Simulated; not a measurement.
# S_i (4-fold void) in ZnS (F-43m), charge −1, part 2 of 2

How does the lattice of ZnS (F-43m) respond to S_i (4-fold void) at charge −1, and which states lie at the filling edge? The model is a cell of 54 host atoms with 1 S put in.

Plane-wave PAW DFT, r2SCAN; relaxation and single points of a defect supercell at fixed charge in a uniform background.

So far: The starting structure; Relaxation, r2SCAN.

### Step 2. Relaxation, r2SCAN (continued)

Level of this step: plane-wave PAW DFT, r2SCAN; relaxation of all atoms of a defect supercell at fixed charge in a uniform background; PAW set soft_1.

Relaxation path:

| step | energy less that of the first step (eV) | largest force component (eV/Å) |
| --- | --- | --- |
| 1 | 0.0000 | 2.8789 |
| 2 | -1.7905 | 1.3057 |
| 3 | -1.9640 | 1.3900 |
| 4 | -2.1879 | 0.2487 |
| 5 | -2.2060 | 0.1401 |
| 6 | -2.2318 | 0.2589 |
| 7 | -2.2594 | 0.2387 |
| 8 | -2.3241 | 0.1918 |
| 9 | -2.3406 | 0.2108 |
| 10 | -2.4177 | 0.2681 |
| 11 | -2.4844 | 0.1448 |
| 12 | -2.5094 | 0.2031 |
| 13 | -2.5310 | 0.1954 |
| 14 | -2.5209 | 0.3363 |
| 15 | -2.5641 | 0.1124 |
| 16 | -2.5837 | 0.0468 |
| 17 | -2.5870 | 0.0442 |
| 18 | -2.5844 | 0.0866 |
| 19 | -2.5879 | 0.0197 |

Relaxation steps 14, 18 were tried and not accepted.

The atoms that moved most (Å, from the sites as typed, ahead of the random displacement, the mean shift of all atoms taken out):

| atom | dx | dy | dz | length |
| --- | --- | --- | --- | --- |
| S55 | 1.083 | 0.641 | 0.421 | 1.327 |
| S54 | 0.602 | -0.479 | 0.324 | 0.835 |
| S12 | -0.211 | 0.361 | -0.123 | 0.436 |
| Zn13 | -0.250 | 0.282 | -0.191 | 0.423 |
| S16 | -0.127 | -0.120 | 0.264 | 0.317 |
| Zn25 | -0.189 | 0.124 | -0.160 | 0.277 |
| Zn35 | 0.238 | -0.071 | -0.090 | 0.264 |
| Zn37 | -0.005 | -0.102 | -0.160 | 0.190 |

The largest force component ends at 0.0197 eV/Å, within the tolerance of 0.02 eV/Å. The energy fell by 2.59 eV, counted from the randomly displaced start.

Neighbours of S55 at the end:

| atom | distance (Å) |
| --- | --- |
| Zn13 | 2.195 |
| Zn5 | 2.319 |
| Zn35 | 2.431 |
| S54 | 2.483 |
| S12 | 2.793 |
| S16 | 2.914 |
| Zn1 | 3.226 |
| S18 | 3.356 |

### Step 3. Single point

Defect states can disperse in a cell of this size, so the energy is taken again at a 2×2×2 shifted mesh, on the relaxed structure. This run also reports how far each state near the gap is spread, and the spin density at the nuclei.

The sampling is now a 2×2×2 shifted mesh.

File qm1_M1.point/input.yaml:

```yaml
crystal:
  checkpoint: "../qm1_M1.relax.run"
  host: checkpoint
total_charge: -1
basis:
  ecutwfc: 500
  xc_grid: 2
hamiltonian:
  xc: r2scan
  pseudopotentials: { kind: paw, paw: { folder: soft_1 } }
kpoints:
  mp_grid: { grid: [2, 2, 2], shift: [0.5, 0.5, 0.5] }
magnetization:
  spin_polarized: true
  initial_magnetization: 1
  spin_locking: { lock_magnetization: hard }
scf:
  occupations: { method: fermi_dirac, width: 0.01 }
  max_iter: 60
output:
  forces: true
  eigenvalues: true
  charged_corrections:
    epsilon: 6.09
    static_epsilon: 9.21
    defect_position: [0.083333, 0.75, 0.75]
  eigenstates: { localisation: true }
  populations: true
  efg: {}
checkpoint:
  read: "../qm1_M1.relax.run"
  write: "../qm1_M1.point.run"
  compress: false
  write_wavefunctions: false
  write_every: 100000
```

Run with:

```console
> dft run input.yaml --threads 8 --pin off --max-ram 15073MiB --backend cpu --events-out ev --progress --plain --runs-dir out
```

Numbers of over 12 decimals in the logs are rounded to 6 here.

The program printed:

```text
[...]
crystal.checkpoint: the structure is that of <dir>, a `relax` run, at its step 19: its result, under r2scan at a charge of -1 e; 55 atoms read, 0 with a starting moment; crystal.structure_sha256 for this input is
[...]
Crystal: 55 atoms, lattice volume = 1057.178 Å³
Basis set: ecut = 500 eV, 26813 PW (Γ), exchange–correlation on 180×180×180 points (8 copies of the dense FFT grid, shifted against one another)
Bands: 302, of which v1, the nominal top of the filled ones, is band 247 counted from 1 (246 counted from 0)
Symmetry: 1 space group operations
[...]
k-points: 4 of 8 (time reversal used)
[...]
Stability of the state it starts from, as read at its close in the collinear treatment: not read, because the mixer in use, unlike msr1, does not test its closes by its own steps (another_mixer); its run was given moments
Starting moments: Σ|m| = 1 μB on 55 of 55 sites; this step starts from the density that it was given
[...]
SCF iter  12: F=-115197.343816 eV  HF=-115197.343816 eV  |F-HF|=1.35e-9  |Δ(HF+E_count)|=   2.76e-8  Δρ=6.21e-7 (↑6.21e-7 ↓6.16e-7)  dr2=1.25e-8  dr2_τ=1.11e-10  dr2_m=1.87e-10  M=1.000 μB ∫|m|=1.165 μB  ethr=6.05e-12  ⟨swp⟩=3.8  Hψ=6724  notcnv=0
SCF 1 converged in 12 iterations: F = -115197.343816 eV  dr2 = 1.25e-8
[...]
this state was not tested for a lower state beside it, because the mixer in use, unlike msr1, does not test its closes by its own steps (another_mixer; see scf.mixing.algorithm and scf.lower_state_search)
SCF converged after 12 iterations
Magnetization: 1.0000 μB (247.0000 up, 246.0000 down)
Absolute magnetization: 1.1696 μB (∫|ρ↑−ρ↓|, with the PAW one-centre terms)
[...]
Per-site moments (μB) at R_I (Å): [(0.00101192, 0.927375), (0.00766075, 0.945992), (-0.000109768, 0.953015), [... 52 left out ...]
Free energy (F): -115197.343816 eV
[...]
Internal energy: -115197.343816 eV  (E = F + TS)
E sigma→0 (E₀):  -115197.343816 eV
Fermi energy:    8.204050 (↑ 8.412826, ↓ 7.635970) eV
[...]
--- Forces (eV/Å), atoms counted from 1 ---
  atom   1  Zn     0.01068107    -0.00241921     0.00511670
  atom   2  S     -0.01431073    -0.00747963    -0.02832691
  [... 2 atoms left out ...]
  atom   5  Zn     0.02453820     0.03089834    -0.00580316
  [... 4 atoms left out ...]
  atom  10  S     -0.04147586    -0.03554118    -0.03404554
  [... 1 atom left out ...]
  atom  12  S     -0.02001287     0.05550310    -0.03623571
  atom  13  Zn     0.01046104     0.00649383     0.04630422
  [... 2 atoms left out ...]
  atom  16  S     -0.00750410     0.01583041     0.02005797
  atom  17  Zn     0.03318916     0.02047417     0.02256862
  [... 17 atoms left out ...]
  atom  35  Zn     0.00461132     0.05447466     0.01212317
  [... 12 atoms left out ...]
  atom  48  S     -0.03388283    -0.02880943    -0.05112363
  [... 3 atoms left out ...]
  atom  52  S     -0.03857921    -0.03568803    -0.03700172
  [... 2 atoms left out ...]
  atom  55  S      0.10360492    -0.13957253    -0.03366219
  max |Σ_I F_I| component: 1.95e-4 eV/Å
--- PAW observables at the nuclei: V_zz in 10²¹ V/m², potentials from the cell's mean, atoms counted from 1 ---
  [... 8 lines on atoms farther from the defect left out ...]
  atom   5  Zn V_zz =    -4.377883   η = 0.2351   by run symmetry: allowed
            electrostatic potential = -3942.944848 V   contact ρ = 169876.094394 e/Å³   contact ρ_s (e/Å³): all electrons +0.319368, valence +0.314556
  [... 8 lines on atoms farther from the defect left out ...]
  atom  10  S  V_zz =    -1.352691   η = 0.0438   by run symmetry: allowed
[...]
atom  12  S  V_zz =    -3.795822   η = 0.9085   by run symmetry: allowed
[...]
atom  13  Zn V_zz =    -6.055064   η = 0.8510   by run symmetry: allowed
[...]
atom  16  S  V_zz =    -3.544100   η = 0.6413   by run symmetry: allowed
[...]
atom  17  Zn V_zz =    +1.138627   η = 0.3754   by run symmetry: allowed
[...]
atom  35  Zn V_zz =    +2.681421   η = 0.0968   by run symmetry: allowed
[...]
atom  48  S  V_zz =    -3.737025   η = 0.5436   by run symmetry: allowed
[...]
atom  52  S  V_zz =    -1.613087   η = 0.5832   by run symmetry: allowed
[...]
atom  55  S  V_zz =   +14.164103   η = 0.8280   by run symmetry: allowed
[...]
--- Charged-cell corrections in eV (Makov–Payne, q = -1.000 e, ε = 6.090 of the electrons, 9.210 with the ions) ---
[...]
E_corr1          = +0.335193  (monopole, q²α_M/2εL)
  F Makov-Payne    = n/a  (the rows are of the electrons' constant alone; dft place-levels tells what screens the charge)
[...]
--- Band table (eV; the first three rows and the last of 8) ---
[...]
[... further k-points left out ...]
--- Löwdin populations: 55 sites ---
  site symbol       q [e]    m [muB]
     0     Zn     10.6665    -0.0017
     1      S      7.1355     0.0079
  [... 2 atoms left out ...]
     4     Zn     10.6569     0.0041
  [... 4 atoms left out ...]
     9      S      7.1369     0.0073
  [... 1 atom left out ...]
    11      S      7.1163     0.0810
    12     Zn     10.6718     0.0000
  [... 2 atoms left out ...]
    15      S      7.1299     0.0369
    16     Zn     10.6770    -0.0000
  [... 17 atoms left out ...]
    34     Zn     10.6823     0.0200
  [... 12 atoms left out ...]
    47      S      7.1373    -0.0003
  [... 3 atoms left out ...]
    51      S      7.1325     0.0007
  [... 2 atoms left out ...]
    54      S      6.9264     0.3342
  spilling = 0.010983 (of n_electrons = 493.000000)
```

Wall time 4.5 min (8 threads of Arm Neoverse V2, shared host); peak memory 13 GiB; 31 min of CPU time.

Reading the cycles: dr2 is the Hartree energy of the density residual (eV), the measure of convergence; HF is the Harris–Foulkes estimate of the energy, which meets the free energy F at convergence.

Under r2SCAN at a 2×2×2 shifted mesh the largest force component on this structure is 0.15 eV/Å, so it isn't at rest in these settings.

From eigenstates.tsv, first k-point; energies on the run's zero. The participation number counts the atoms that a state is spread over, of 55; bands count from 0.

| spin | band | energy (eV) | occupation | participation | largest share on | share |
| --- | --- | --- | --- | --- | --- | --- |
| down | 240 | 5.344 | 1.00 | 30.7 | S54 | 0.11 |
| down | 241 | 5.477 | 1.00 | 22.0 | S54 | 0.13 |
| down | 242 | 5.698 | 1.00 | 33.2 | S16 | 0.08 |
| down | 243 | 5.804 | 1.00 | 18.4 | S54 | 0.17 |
| down | 244 | 6.231 | 1.00 | 3.7 | S55 | 0.50 |
| down | 245 | 6.423 | 1.00 | 8.0 | S55 | 0.25 |
| down | 246 | 8.600 | 0.00 | 6.9 | S54 | 0.28 |
| down | 247 | 8.896 | 0.00 | 52.0 | Zn45 | 0.03 |
| down | 248 | 9.582 | 0.00 | 47.3 | Zn45 | 0.03 |
| down | 249 | 9.706 | 0.00 | 43.6 | Zn51 | 0.05 |
| down | 250 | 9.848 | 0.00 | 39.7 | Zn13 | 0.07 |
| up | 241 | 5.388 | 1.00 | 27.9 | S54 | 0.11 |
| up | 242 | 5.668 | 1.00 | 34.4 | S16 | 0.07 |
| up | 243 | 5.745 | 1.00 | 25.1 | S54 | 0.13 |
| up | 244 | 6.116 | 1.00 | 3.8 | S55 | 0.50 |
| up | 245 | 6.299 | 1.00 | 8.3 | S55 | 0.25 |
| up | 246 | 7.799 | 1.00 | 6.1 | S54 | 0.28 |
| up | 247 | 8.887 | 0.00 | 51.9 | Zn45 | 0.03 |
| up | 248 | 9.578 | 0.00 | 47.6 | Zn45 | 0.03 |
| up | 249 | 9.699 | 0.00 | 44.3 | Zn51 | 0.05 |
| up | 250 | 9.838 | 0.00 | 39.7 | Zn13 | 0.07 |
| up | 251 | 9.928 | 0.00 | 46.6 | Zn41 | 0.04 |

Under r2SCAN at the first k-point of a 2×2×2 shifted mesh, the highest filled state is spin up, spread over 6 of 55 atoms, and the lowest empty one, 0.80 eV above it, is spin down, spread over 7 of 55 atoms.

Valence electrons by atom (Löwdin), nearest atoms first, with the excess over far atoms of the same element, which can also hold differences between inequivalent host sites (the log counts sites from 0):

| atom | distance from the centre (Å) | electrons | excess |
| --- | --- | --- | --- |
| S55 | 1.32 | 6.926 | -0.212 |
| Zn35 | 2.12 | 10.682 | 0.004 |
| Zn17 | 2.27 | 10.677 | -0.002 |
| Zn5 | 2.41 | 10.657 | -0.022 |
| Zn13 | 2.48 | 10.672 | -0.007 |
| S10 | 2.67 | 7.137 | -0.001 |
| S52 | 2.74 | 7.133 | -0.006 |
| S48 | 2.77 | 7.137 | -0.001 |

The largest moments in the atoms' spheres: S54 0.25, S55 0.20, S12 0.06, S24 0.03, Zn35 0.03, S16 0.02 μB.

Isotropic hyperfine couplings from the contact spin densities (Fermi contact term with core polarisation, no dipolar part), the largest:

| atom | isotope | distance from the centre (Å) | contact spin density (e/Å³) | A (MHz) |
| --- | --- | --- | --- | --- |
| S54 | 33S | 3.34 | 1.90 | 96.5 |
| S55 | 33S | 1.32 | 1.33 | 67.6 |
| Zn35 | 67Zn | 2.12 | 1.56 | 64.6 |
| S12 | 33S | 3.06 | 0.992 | 50.5 |
| S24 | 33S | 5.99 | 0.582 | 29.6 |
| Zn25 | 67Zn | 4.68 | 0.527 | 21.9 |
| Zn5 | 67Zn | 2.41 | 0.319 | 13.3 |
| S2 | 33S | 6.02 | 0.135 | 6.9 |
| S10 | 33S | 2.67 | 0.123 | 6.3 |
| Zn1 | 67Zn | 4.51 | -0.149 | -6.2 |

From the caveats of place-levels on the r2SCAN run of this state at a 2×2×2 shifted mesh, each cut to its opening words:

- charge −1 (1 μB): it parts from the run at its places by a charge that spreads by about 1.9 Å along one vector (1.6 Å or more is wide), by its potential at epsilon 6.09, taken [...]
- charge −1 (1 μB): the far atoms show a dipole or second moment of the defect's charge, for which the correction takes or leaves out 0.305 eV: further moments aren't read, and [...]
- charge −1 (1 μB): its sublattices stand up to 0.0083 Å off the host's, which by the two runs' forces adds about +0.01 eV to its energy against the host's, and moves the band [...]
- charge −1 (1 μB): its displacements don't fall off away from the defect: farther atoms stand 0.05 Å off the host's places
- charge −1 (1 μB): flagged: stability check not made

### Step 4. Results

* charge: −1
* total moment: 1.00 μB, locked in the input
* energy gained in the first finished relaxation of this state as set up: 2.59 eV, from the start as set up
* largest displacement from the places given at the start: 1.33 Å
* neighbours of S55: Zn 2.19, Zn 2.32, Zn 2.43, S 2.48, S 2.79, S 2.91 Å
* highest filled state at the first k-point: spin up, spread over 6 of 55 atoms
* lowest empty state at the first k-point: 0.80 eV above it, spin down, spread over 7 of 55 atoms
* largest moment in an atom's sphere: 0.25 μB on S54

**Reading.** At charge −1 the cell relaxes by 2.59 eV from its start (a figure that depends in part on that start) in its first finished relaxation; after the last one (r2SCAN) atoms stand up to 1.33 Å from the places given at the start; at the first k-point the highest filled state is spread over 6 of 55 atoms and the lowest empty one lies 0.80 eV above it. place-levels (r2SCAN) holds charge −1 at 1 μB, and puts (0/−1) at 3.64 eV (no change of the lowest state) and (−1/−2) at 1.97 eV (no change of the lowest state) above the valence top, with a gap of 2.70 eV. The energy fell by 2.588 eV from the randomly displaced start; against the sites as typed, S55 ends farthest off, by 1.33 Å, once the mean shift is taken out. S55 ends 1.32 Å from where it was put, so the defect's name tells the start alone. Against a neutral run at the same places, place-levels reads the difference in charge as wide (1.89 Å where it is widest against the cell, wide from 1.62 Å); the carrier so read can be that of either run. Limits: r2SCAN makes the gap too small and tends to spread out bound carriers; force components of up to 0.15 eV/Å remain in a run at the final settings.

[Logs are printed without paths, hosts, clocks, repeated set-up lines and the standing remarks that a program may print on its own settings, such as how far it seeks lower states.]

[Hosts, paths, dates, database ids (printed as entryN), source tags and the programs' standing remarks are cut or masked in the printed files.]

[A defect's name tells the site on which it was built; relaxed atoms can leave that site.]

[For some hosts the program warned that the k-mesh of the response run may be too coarse for force constants and the static dielectric constant; such warnings are not shown here.]
